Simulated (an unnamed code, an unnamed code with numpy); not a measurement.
# Al2O3: deformation potentials from strained cells, part 2 of 2

Aim: how do the band edges of Al2O3 move and split under small strains? The cell was relaxed beforehand at this level; its volume lies 1.1 % over that of the starting entry.

unnamed code; DFT PBEsol, scalar-relativistic, plane waves, PAW; PAW set soft_1.

So far. Step 5 (Strained cell: uniform, -0.5 %): The pressure is 3.12 GPa.

## 8. Strained cell: along z, +0.5 %

A stretch along z gives the potentials and stresses for that axis.

The cell differs from the one that the last finished run ended in (a 5.268 → 5.292 Å, b 5.268 → 5.292 Å, c 5.273 → 5.292 Å).

Contents of input.yaml:

```yaml
crystal:
  lattice:
    - [2.4068044149, 1.3895691769, 4.5037761657]
    - [-2.4068044149, 1.3895691769, 4.5037761657]
    - [0.0, -2.7791383537, 4.5037761657]
  atoms:
    - { symbol: Al, position: [0.0, 0.0, 0.0] }
    - { symbol: Al, position: [0.5, 0.5, 0.5] }
    - { symbol: Al, position: [0.6932147288, 0.6932147288, 0.6932147288] }
    - { symbol: Al, position: [0.3067852712, 0.3067852712, 0.3067852712] }
    - { symbol: O, position: [0.3956792142, 0.1084046928, 0.7207951979] }
    - { symbol: O, position: [0.8915953072, 0.2792048021, 0.6043207858] }
    - { symbol: O, position: [0.2792048021, 0.6043207858, 0.8915953072] }
    - { symbol: O, position: [0.7207951979, 0.3956792142, 0.1084046928] }
    - { symbol: O, position: [0.1084046928, 0.7207951979, 0.3956792142] }
    - { symbol: O, position: [0.6043207858, 0.8915953072, 0.2792048021] }
kpoints:
  mp_grid: { grid: [6, 6, 6] }
hamiltonian:
  xc: pbesol
  pseudopotentials: { kind: paw, paw: { folder: soft_1 }, xc_functional: pbe }
scf:
  occupations: { method: gaussian, width: 0.01 }
  n_extra_bands: 10
output:
  forces: true
  stress: true
  eigenvalues: true
  eigenstates:
    kpoints:
      - [0.0, 0.0, 0.0]
      - [-0.108999179, -0.209787895, -0.168737851]
      - [-0.168737851, -0.108999179, -0.209787895]
      - [-0.209787895, -0.168737851, -0.108999179]
  write_potential: true
  volumetric_format: npy
basis:
  ecutwfc: 600.0
relax:
  adjacent_minimum: "off"
  f_tol: 0.002
  max_steps: 30
```

Started as:

```
$ dft run input.yaml --threads 8 --pin off --max-ram 16384MiB --backend cpu --events-out ev --progress --plain --runs-dir out
```

Numbers of over 12 decimals in the logs are rounded to 6 here.

What it wrote:

```text
[...]
Crystal: 10 atoms, lattice volume = 90.375 Å³
Basis set: ecut = 600 eV, 3011 PW (Γ), exchange–correlation on 90×90×90 points (8 copies of the dense FFT grid, shifted against one another)
Bands: 34, of which v1, the nominal top of the filled ones, is band 24 counted from 1 (23 counted from 0)
Symmetry: 6 space group operations
[...]
- { symbol: Al, position: [0.692806, 0.692806, 0.692806] }
    - { symbol: Al, position: [0.307194, 0.307194, 0.307194] }
    - { symbol: O, position: [0.395673, 0.108207, 0.720452] }
    - { symbol: O, position: [0.891793, 0.279548, 0.604327] }
    - { symbol: O, position: [0.279548, 0.604327, 0.891793] }
    - { symbol: O, position: [0.720452, 0.395673, 0.108207] }
    - { symbol: O, position: [0.108207, 0.720452, 0.395673] }
    - { symbol: O, position: [0.604327, 0.891793, 0.279548] }
[key lines of the parts left out:]
SCF converged after 3 iterations
Free energy (F): -5478.193328 eV
Fermi energy:    9.541835 eV
P = ⅓ Tr σ = -0.7949 GPa (-7.949 kbar)
```

Run time: 7.4 s. Hardware: 8 threads of Arm Neoverse V1, shared host; peak memory 0.68 GiB.

From the run's Fermi level; bands 1 to 24 are filled. Levels at the listed points:

| k1 | k2 | k3 | band 22 (eV) | band 23 (eV) | band 24 (eV) | band 25 (eV) | band 26 (eV) | band 27 (eV) |
| --- | --- | --- | --- | --- | --- | --- | --- | --- |
| 0 | 0 | 0 | -2.985 | -2.908 | -2.908 | 2.893 | 5.89 | 7.731 |
| -0.109 | -0.2098 | -0.1687 | -3.39 | -2.998 | -2.881 | 3.481 | 5.981 | 7.477 |
| -0.1687 | -0.109 | -0.2098 | -3.39 | -2.998 | -2.881 | 3.481 | 5.981 | 7.477 |
| -0.2098 | -0.1687 | -0.109 | -3.39 | -2.998 | -2.881 | 3.481 | 5.981 | 7.477 |

## 9. Strained cell: along z, -0.5 %

The same strain reversed: the difference of the two runs gives the linear term.

The cell differs from the one that the last finished run ended in (a 5.292 → 5.254 Å, b 5.292 → 5.254 Å, c 5.292 → 5.254 Å, α 54.1 → 54.5°, β 54.1 → 54.5°, γ 54.1 → 54.5°).

input.yaml, as its differences from that of step 8:

```diff
@@ -2,5 +2,5 @@
   lattice:
-    - [2.4068044149, 1.3895691769, 4.5037761657]
-    - [-2.4068044149, 1.3895691769, 4.5037761657]
-    - [0.0, -2.7791383537, 4.5037761657]
+    - [2.4068044149, 1.3895691769, 4.4589624725]
+    - [-2.4068044149, 1.3895691769, 4.4589624725]
+    - [0.0, -2.7791383537, 4.4589624725]
   atoms:
```

What it wrote:

```text
[...]
Crystal: 10 atoms, lattice volume = 89.476 Å³
Basis set: ecut = 600 eV, 2981 PW (Γ), exchange–correlation on 90×90×90 points (8 copies of the dense FFT grid, shifted against one another)
Bands: 34, of which v1, the nominal top of the filled ones, is band 24 counted from 1 (23 counted from 0)
Symmetry: 6 space group operations
[...]
- { symbol: Al, position: [0.693615, 0.693615, 0.693615] }
    - { symbol: Al, position: [0.306385, 0.306385, 0.306385] }
    - { symbol: O, position: [0.395681, 0.108592, 0.721134] }
    - { symbol: O, position: [0.891408, 0.278866, 0.604319] }
    - { symbol: O, position: [0.278866, 0.604319, 0.891408] }
    - { symbol: O, position: [0.721134, 0.395681, 0.108592] }
    - { symbol: O, position: [0.108592, 0.721134, 0.395681] }
    - { symbol: O, position: [0.604319, 0.891408, 0.278866] }
[key lines of the parts left out:]
SCF converged after 3 iterations
Free energy (F): -5478.193253 eV
Fermi energy:    9.704684 eV
P = ⅓ Tr σ = 0.8290 GPa (8.290 kbar)
```

Wall time 7.3 s (8 threads); peak memory 0.67 GiB; 54 s of CPU time.

From the run's Fermi level; bands 1 to 24 are filled. Levels at the listed points:

| k1 | k2 | k3 | band 22 (eV) | band 23 (eV) | band 24 (eV) | band 25 (eV) | band 26 (eV) | band 27 (eV) |
| --- | --- | --- | --- | --- | --- | --- | --- | --- |
| 0 | 0 | 0 | -2.958 | -2.958 | -2.955 | 2.937 | 5.852 | 7.801 |
| -0.109 | -0.2098 | -0.1687 | -3.386 | -3.037 | -2.926 | 3.522 | 5.946 | 7.559 |
| -0.1687 | -0.109 | -0.2098 | -3.386 | -3.037 | -2.926 | 3.522 | 5.946 | 7.559 |
| -0.2098 | -0.1687 | -0.109 | -3.386 | -3.037 | -2.926 | 3.522 | 5.946 | 7.559 |

## 10. Deformation potentials

Levels of different cells share no zero. Differences between bands need none; single edges are taken against the potential at the nuclei.

This step: DFT PBEsol, scalar-relativistic, plane waves, PAW; PAW set soft_1 (unnamed code with numpy post-processing).

This step gave:

```
modulus for uniform scaling (Voigt)     : 200.8 GPa
conduction volume potential             : -9.394 eV, from the electrostatic potential at the nuclei
valence volume potential                : 1.369 eV, from the electrostatic potential at the nuclei
longitudinal constants                  : 458, 458, 338.5 GPa, along x, y and z of the run's Cartesian frame, ions relaxed
effective acoustic potentials           : 8.93, 1.98 eV, electrons and holes, as the scattering model takes them: the volume part, with a shear part where a uniaxial potential or b and d were obtained; below cubic symmetry the r.m.s. over the strain directions that were run, each counted once
bulk modulus                            : 194 GPa
volume deformation potential of the gap : -10.76 eV, dE_gap/dlnV
pressure coefficient of the gap         : 53.7 meV/GPa
```

Central differences at +-0.005; hydro per unit volume strain; mean over a degenerate set; potential at the nuclei: smooth potential under a Gaussian of 0.2 Å, mean over atoms; neither reference gives absolute potentials. Deformation, by row:

| strain | band | point | kx (Å⁻¹) | ky (Å⁻¹) | kz (Å⁻¹) | dE/d(strain), from the electrostatic potential at the nuclei (eV) | the same from the deepest semicore band (eV) | lowest branch less the mean (eV) | highest branch less the mean (eV) |
| --- | --- | --- | --- | --- | --- | --- | --- | --- | --- |
| hydro | conduction | Γ | 0 | 0 | 0 | -9.394 | - | - | - |
| hydro | valence | (0.11,0.21,0.17) | 0.132 | 0.014 | -0.228 | 1.369 | - | - | - |
| xx | conduction | Γ | 0 | 0 | 0 | -10.91 | - | - | - |
| xx | valence | (0.11,0.21,0.17) | 0.132 | 0.014 | -0.228 | 2.065 | - | - | - |
| xx | valence | (0.11,0.21,0.17) | -0.078 | 0.107 | -0.228 | 0.022 | - | - | - |
| xx | valence | (0.11,0.21,0.17) | -0.054 | -0.121 | -0.228 | 0.279 | - | - | - |
| zz | conduction | Γ | 0 | 0 | 0 | -6.342 | - | - | - |
| zz | valence | (0.11,0.21,0.17) | 0.132 | 0.014 | -0.228 | 2.529 | - | - | - |

One per cent more volume, by uniform scaling, moves the gap of 5.82 eV by -108 meV.

## 11. What came out

```json
{
 "modulus for uniform scaling (Voigt)": "200.8 GPa",
 "conduction volume potential": "-9.394 eV, from the electrostatic potential at the nuclei",
 "valence volume potential": "1.369 eV, from the electrostatic potential at the nuclei",
 "longitudinal constants": "458, 458, 338.5 GPa, along x, y and z of the run's Cartesian frame, ions relaxed",
 "effective acoustic potentials": "8.93, 1.98 eV, electrons and holes, as the scattering model takes them: the volume part, with a shear part where a uniaxial potential or b and d were obtained; below cubic symmetry the r.m.s. over the strain directions that were run, each counted once",
 "bulk modulus": "194 GPa",
 "volume deformation potential of the gap": "-10.76 eV, dE_gap/dlnV",
 "pressure coefficient of the gap": "53.7 meV/GPa"
}
```

The gap changes by -10.76 eV per unit of uniform volume strain, and by 54 meV per GPa of hydrostatic pressure. Uniform shrinking of the cell opens the gap. Differences between bands need no reference. Shifts of a single edge depend on the reference, and the one used here is not absolute. The PAW files were made for PBE, whichever functional acts on the valence electrons.

[Launcher and loader lines and one remark on files are left out of these logs.]

[Logs are printed without paths, hosts, clocks, repeated set-up lines and the standing remarks that a program may print on its own settings, such as how far it seeks lower states.]

[Hosts, paths, dates, database ids (printed as entryN), source tags and the programs' standing remarks are cut or masked in the printed files.]
